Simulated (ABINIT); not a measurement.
AlN (F-43m), treated twice.

It takes space group F-43m (No. 216, cubic). The conventional cell has a = 4.368 Å, b = 4.368 Å, c = 4.368 Å, α = 90.00°, β = 90.00°, γ = 90.00°. Nearest to Al lie 4 N at 1.89 Å. Nearest to N lie 4 Al at 1.89 Å. Farther neighbours and most contacts between anions are not listed.

```
Al N
1.0
     0.00000    2.18399    2.18399
     2.18399    0.00000    2.18399
     2.18399    2.18399    0.00000
Al N
1 1
Cartesian
  0.0000 0.0000 0.0000
  3.2760 3.2760 3.2760
```

The cell and positions are those that the Materials Project relaxed with its own functionals (PBE, PBE+U or r2SCAN), kept fixed. This is not the form that AlN usually takes at ambient conditions.

The first (ABINIT, G0W0 on PBE, norm-conserving files, 6×6×6 mesh, 29 bands, screening to 130.6 eV, Godby-Needs plasmon pole) moved the gap on the mesh from 3.32 eV to 4.28 eV.

Question: What gap does the second give (ABINIT, evGW on PBE, norm-conserving files, 6×6×6 mesh, 29 bands, screening to 130.6 eV, Godby-Needs plasmon pole, carried to self-consistency)?

4.91 eV, that is +0.63 eV from the first. Updating W too weakens the screening and widens the gap further.

In the updated screening the q = 0 part is built from Kohn-Sham bands under a rigid shift, the other q from the quasiparticle levels.

Wall times in the study that this comes from, which may hold more runs than are used here (ABINIT, PBE, AlN, 2 atoms, cutoff 36 Ha), all on 4 MPI ranks of Arm Neoverse N1, shared host:

| run | k-mesh | bands | screening cutoff | frequencies | runs | wall time |
| --- | --- | --- | --- | --- | --- | --- |
| SCF | 8×8×8 | – | – | – | 1 | 6.4 s |
| states at fixed density | 6×6×6 | 33 | – | – | 1 | 6.4 s |
| screening | 6×6×6 | 29 | 4.8 Ha | plasmon pole | 1 | 19 s |
| G0W0 self-energy | 6×6×6 | 29 | 4.8 Ha | plasmon pole | 1 | 4.4 s |
| screening, one cycle | 6×6×6 | 29 | 4.8 Ha | plasmon pole | 6 | 3.5 to 19 s each |
| evGW self-energy, one cycle | 6×6×6 | 29 | 4.8 Ha | plasmon pole | 3 | 89 s each |

Each time is that of one step. Some steps read the files of earlier runs, which need not all be listed here.

[Paths, hosts, dates, memory and timing lines, banners, echoed tables and standing remarks are left out of the program output.]

[Logs are printed without paths, hosts, clocks, repeated set-up lines and the standing remarks that a program may print on its own settings, such as how far it seeks lower states.]

[Runs of the session that timed out or met a known fault of the program may be left out.]

[Hosts, paths, dates, database ids (printed as entryN), source tags and the programs' standing remarks are cut or masked in the printed files.]

[G0W0 gaps are taken among the corrected bands and points alone; a level outside them can change the order at an edge.]

[Where the unnamed code stands beside ABINIT at settings called matched, ABINIT's density can come from a denser mesh and the files from another edition; pairs whose starting gaps differed by over 0.03 eV were left out, so agreement reads better than it is.]
